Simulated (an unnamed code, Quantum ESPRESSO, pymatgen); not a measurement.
**KRu4O8: relaxed cells against the measured structure**

The experiment: a structure determination of KRu4O8 (doi:10.1016/0022-5088(85)90063-3, 1985; from the Crystallography Open Database) gives coordinates of symmetry I4/m and, in the standard setting, a = 9.8660 Å, c = 3.1310 Å; the temperature isn't stated. Of 1 other database entry left by a screen for date, conditions and known doubts (one for each paper, copies merged, outliers from papers on other subjects dropped), 1 agrees within 0.3 % on the edges; its volume differs by +0.3 %. The calculations give a static lattice, without the thermal and zero-point expansion that the measured cell holds, so a cell somewhat smaller than measured can be the better one. How near does each level of theory come, and at what cost?

Main program and level: unnamed code; plane-wave DFT, scalar-relativistic, without spin-orbit coupling; levels PBEsol, LDA, PBEsol-D4 and PBEsol-D3(BJ), program as each step says.

This is a report of a sequence of runs, with most program output left out.

**1. The structure**

The structure is tetragonal, space group I4/m (No. 87). Conventional cell: a = 9.866 Å, b = 9.866 Å, c = 3.131 Å, α = 90.00°, β = 90.00°, γ = 90.00°. K has 12 O at 2.91 to 3.40 Å and 2 K at 3.13 Å nearest. Nearest to Ru lie 6 O at 1.93 to 2.05 Å. Nearest to O lie 3 Ru at 2.01 to 2.05 Å and 2 K at 2.91 Å. O has 5 Ru at 1.93 to 3.41 Å and 1 K at 3.40 Å nearest. Farther neighbours and most contacts between anions are not listed.

**2. PBEsol, the base run**

PBEsol is the base level; it sets the cell against which the other runs are read. The cutoff is 420 eV.

Contents of input.yaml:

```yaml
crystal:
  lattice:
    - [-4.933, 4.933, 1.5655]
    - [4.933, -4.933, 1.5655]
    - [4.933, 4.933, -1.5655]
  atoms:
    - { symbol: K, position: [0.5, 0.5, 0.0] }
    - { symbol: Ru, position: [0.16757, 0.35023, 0.5178] }
    - { symbol: Ru, position: [0.35023, 0.83243, 0.18266] }
    - { symbol: Ru, position: [0.83243, 0.64977, 0.4822] }
    - { symbol: Ru, position: [0.64977, 0.16757, 0.81734] }
    - { symbol: O, position: [0.19834, 0.14907, 0.34741] }
    - { symbol: O, position: [0.14907, 0.80166, 0.95073] }
    - { symbol: O, position: [0.80166, 0.85093, 0.65259] }
    - { symbol: O, position: [0.85093, 0.19834, 0.04927] }
    - { symbol: O, position: [0.15802, 0.54518, 0.7032] }
    - { symbol: O, position: [0.54518, 0.84198, 0.38716] }
    - { symbol: O, position: [0.84198, 0.45482, 0.2968] }
    - { symbol: O, position: [0.45482, 0.15802, 0.61284] }
kpoints:
  mp_grid: { grid: [9, 9, 9] }
scf:
  occupations: { method: fermi_dirac, width: 0.05 }
hamiltonian:
  xc: pbesol
  pseudopotentials: { kind: paw }
relax:
  f_tol: 0.01
  max_steps: 60
  cell: { stress_tol: 0.02 }
output:
  forces: true
  stress: true
```

Launch:

```console
dft run input.yaml --threads 4 --pin off --max-ram 8192MiB --backend cpu --events-out ev --progress --plain --runs-dir out
```

Run time: 94 s. Hardware: 4 threads of Arm Neoverse V2, shared host; peak memory 1.1 GiB; 6.2 min of CPU time.

The PAW files were generated with PBE; the program regenerates their frozen core and local potential for this functional.

Step by step:

| step | energy less that of the first step (eV) | largest force component (eV/Å) | pressure (GPa) | volume (Å³) |
| --- | --- | --- | --- | --- |
| 1 | 0.0000 | 0.2499 | -3.56 | 152.38 |
| 2 | -0.0590 | 0.0766 | -0.53 | 149.76 |
| 3 | -0.0627 | 0.0348 | 0.11 | 149.52 |
| 4 | -0.0625 | 0.0174 | 0.04 | 149.66 |
| 5 | -0.0623 | 0.0084 | 0.00 | 149.74 |
| 6* | -0.0519 | 0.0080 | -0.11 | 149.74 |
| 7 | -0.0527 | 0.0108 | 0.03 | 149.59 |
| 8 | -0.0527 | 0.0030 | 0.01 | 149.58 |
| 9* | -0.0521 | 0.0030 | 0.01 | 149.58 |

Relaxation steps marked * repeat the geometry before them on a plane-wave basis chosen anew for their cell, so energy and pressure can jump there.

Forces are held to the 8 operations that the run works with; a distortion that breaks them can't arise in this run.

| conventional cell, symmetrised | before | after | change |
| --- | --- | --- | --- |
| a (Å) | 9.866 | 9.765 | -1.0 % |
| b (Å) | 9.866 | 9.765 | -1.0 % |
| c (Å) | 3.131 | 3.137 | +0.2 % |
| volume (Å³/atom) | 11.72 | 11.51 | -1.8 % |

The atoms that moved most (Å, as changes of fractional coordinates times the final cell):

| atom | dx | dy | dz | length |
| --- | --- | --- | --- | --- |
| O10 | 0.021 | -0.012 | 0.000 | 0.024 |
| O12 | -0.021 | 0.012 | 0.000 | 0.024 |
| O11 | 0.012 | 0.021 | 0.000 | 0.024 |
| O13 | -0.012 | -0.021 | 0.000 | 0.024 |
| O9 | 0.008 | 0.011 | 0.000 | 0.013 |
| O8 | 0.011 | -0.008 | 0.000 | 0.013 |
| O6 | -0.011 | 0.008 | 0.000 | 0.013 |
| O7 | -0.008 | -0.011 | 0.000 | 0.013 |

Final coordinates:

```
K Ru O
1.0
    -4.88246    4.88246    1.56864
     4.88246   -4.88246    1.56864
     4.88246    4.88246   -1.56864
K Ru O
1 4 8
Direct
  0.50000 0.50000 0.00000
  0.16786 0.35151 0.51937
  0.35151 0.83214 0.18365
  0.83214 0.64849 0.48063
  0.64849 0.16786 0.81635
  0.19918 0.14799 0.34717
  0.14799 0.80082 0.94882
  0.80082 0.85201 0.65283
  0.85201 0.19918 0.05118
  0.15683 0.54732 0.70415
  0.54732 0.84317 0.39048
  0.84317 0.45268 0.29585
  0.45268 0.15683 0.60952
```

Conventional cell: a = 9.7649 Å (-1.02 %), c = 3.1373 Å (+0.20 %); volume 11.506 Å³ an atom.

PBEsol: volume error -1.8 %.

**3. LDA**

The local density approximation comes next; it usually gives cells that are too small.

Changes to input.yaml since step 2:

```diff
@@ -24,3 +24,3 @@
 hamiltonian:
-  xc: pbesol
+  xc: lda
   pseudopotentials: { kind: paw }
```

Run time: 2.5 min. Hardware: 4 threads; peak memory 1.1 GiB; 9.7 min of CPU time.

Conventional cell: a = 9.6158 Å (-2.54 %), c = 3.1168 Å (-0.45 %); volume 11.084 Å³ an atom.

LDA: volume error -5.4 %, against -1.8 % for PBEsol; the edges move by 1.53 % at most.

**4. PBEsol-D4**

A dispersion term is added to PBEsol, to see how much it pulls the cell in. D4 scales its coefficients with the atomic charges, which D3 doesn't.

Changes to input.yaml since step 3:

```diff
@@ -24,4 +24,5 @@
 hamiltonian:
-  xc: lda
+  xc: pbesol
   pseudopotentials: { kind: paw }
+  dispersion: d4
 relax:
```

Elapsed: 2.5 min, on 4 threads; peak memory 1.1 GiB; 9.9 min of CPU time.

Conventional cell: a = 9.6793 Å (-1.89 %), c = 3.1307 Å (-0.01 %); volume 11.281 Å³ an atom.

PBEsol-D4: volume error -3.8 %, against -1.8 % for PBEsol; the edges move by 0.88 % at most.

**5. PBEsol-D3(BJ)**

A dispersion term is added to PBEsol, to see how much it pulls the cell in.

Changes to input.yaml since step 4:

```diff
@@ -26,3 +26,3 @@
   pseudopotentials: { kind: paw }
-  dispersion: d4
+  dispersion: d3bj
 relax:
```

The job ended after 3.1 min (4 threads; peak memory 1.1 GiB; 12 min of CPU time).

Conventional cell: a = 9.4358 Å (-4.36 %), c = 3.0865 Å (-1.42 %); volume 10.570 Å³ an atom.

PBEsol-D3(BJ): volume error -9.8 %, against -1.8 % for PBEsol; the edges move by 3.37 % at most.

**6. All runs together**

| run | Δa (%) | Δc (%) | c/a | ΔV (%) | largest atom shift from the start (Å) | wall time |
| --- | --- | --- | --- | --- | --- | --- |
| PBEsol | -1.02 | +0.20 | 0.3213 | -1.8 | 0.024 | 94 s |
| LDA | -2.54 | -0.45 | 0.3241 | -5.4 | 0.041 | 2.5 min |
| PBEsol-D4 | -1.89 | -0.01 | 0.3234 | -3.8 | 0.043 | 2.5 min |
| PBEsol-D3(BJ) | -4.36 | -1.42 | 0.3271 | -9.8 | 0.216 | 3.1 min |

The measured c/a is 0.3174. Shifts are changes of fractional coordinates times the final cell. The unnamed code times are on 4 threads of Arm Neoverse V2, shared host.

**7. What came out**

```yaml
measured_volume: 11.722 Å³ an atom
range_over_the_levels_shown_base_settings: -9.8 to -1.8 %
a_pbesol: 9.7649 Å (measured 9.8660 Å)
c_pbesol: 3.1373 Å (measured 3.1310 Å)
```

**Reading.** Among the levels shown here at base settings, nearest the measured volume is PBEsol (-1.8 %) and furthest PBEsol-D3(BJ) (-9.8 %). Thermal and zero-point motion add to the measured volume, from a few tenths of a percent in stiff or open networks to a few percent in soft salts, soft metals and crystals of the lightest elements, and a static lattice lacks it, so the fair target lies somewhat below the measured value, by an amount that wasn't calculated. The other entries differ from the reference by up to 0.3 % in volume. The order among levels that lie close together is therefore not settled, and convergence was looked at for the base level at most. PBEsol adds 3.6 points of volume to LDA, and both lie below the measurement. Dispersion changes the volume by -1.9 points in PBEsol-D4 and -8.0 points in PBEsol-D3(BJ). The error isn't isotropic: the best volume hides -1.0 % on a and +0.2 % on c. The runs carry no spin, though the d shell may be open here. No denser mesh or higher cutoff was run at the base level, so convergence in that isn't shown. All levels shown miss the measured volume to the same side. That can come from the entry (sample, temperature, coordinates) or from the electronic state as well as from the functionals, and the runs don't tell which. The base run ends metallic, which semilocal functionals often give for oxides and halides that have a gap; the true state of KRu4O8 wasn't checked here. Among the unnamed-code levels shown, wall times run from 94 s (PBEsol) to 3.1 min (PBEsol-D3(BJ)); they depend on the number of relaxation steps and on a shared host as well as on the functional. The series held 3 more runs that this account leaves out, of which 2 didn't finish. A further level at base settings is among them, so «nearest», «furthest» and the ranges hold for the levels shown alone.

[Logs are printed without paths, hosts, clocks, repeated set-up lines and the standing remarks that a program may print on its own settings, such as how far it seeks lower states.]

[Hosts, paths, dates, database ids (printed as entryN), source tags and the programs' standing remarks are cut or masked in the printed files.]

[Quantum ESPRESSO's closing line is left out.]

[This study's Quantum ESPRESSO runs used version 7.5.]
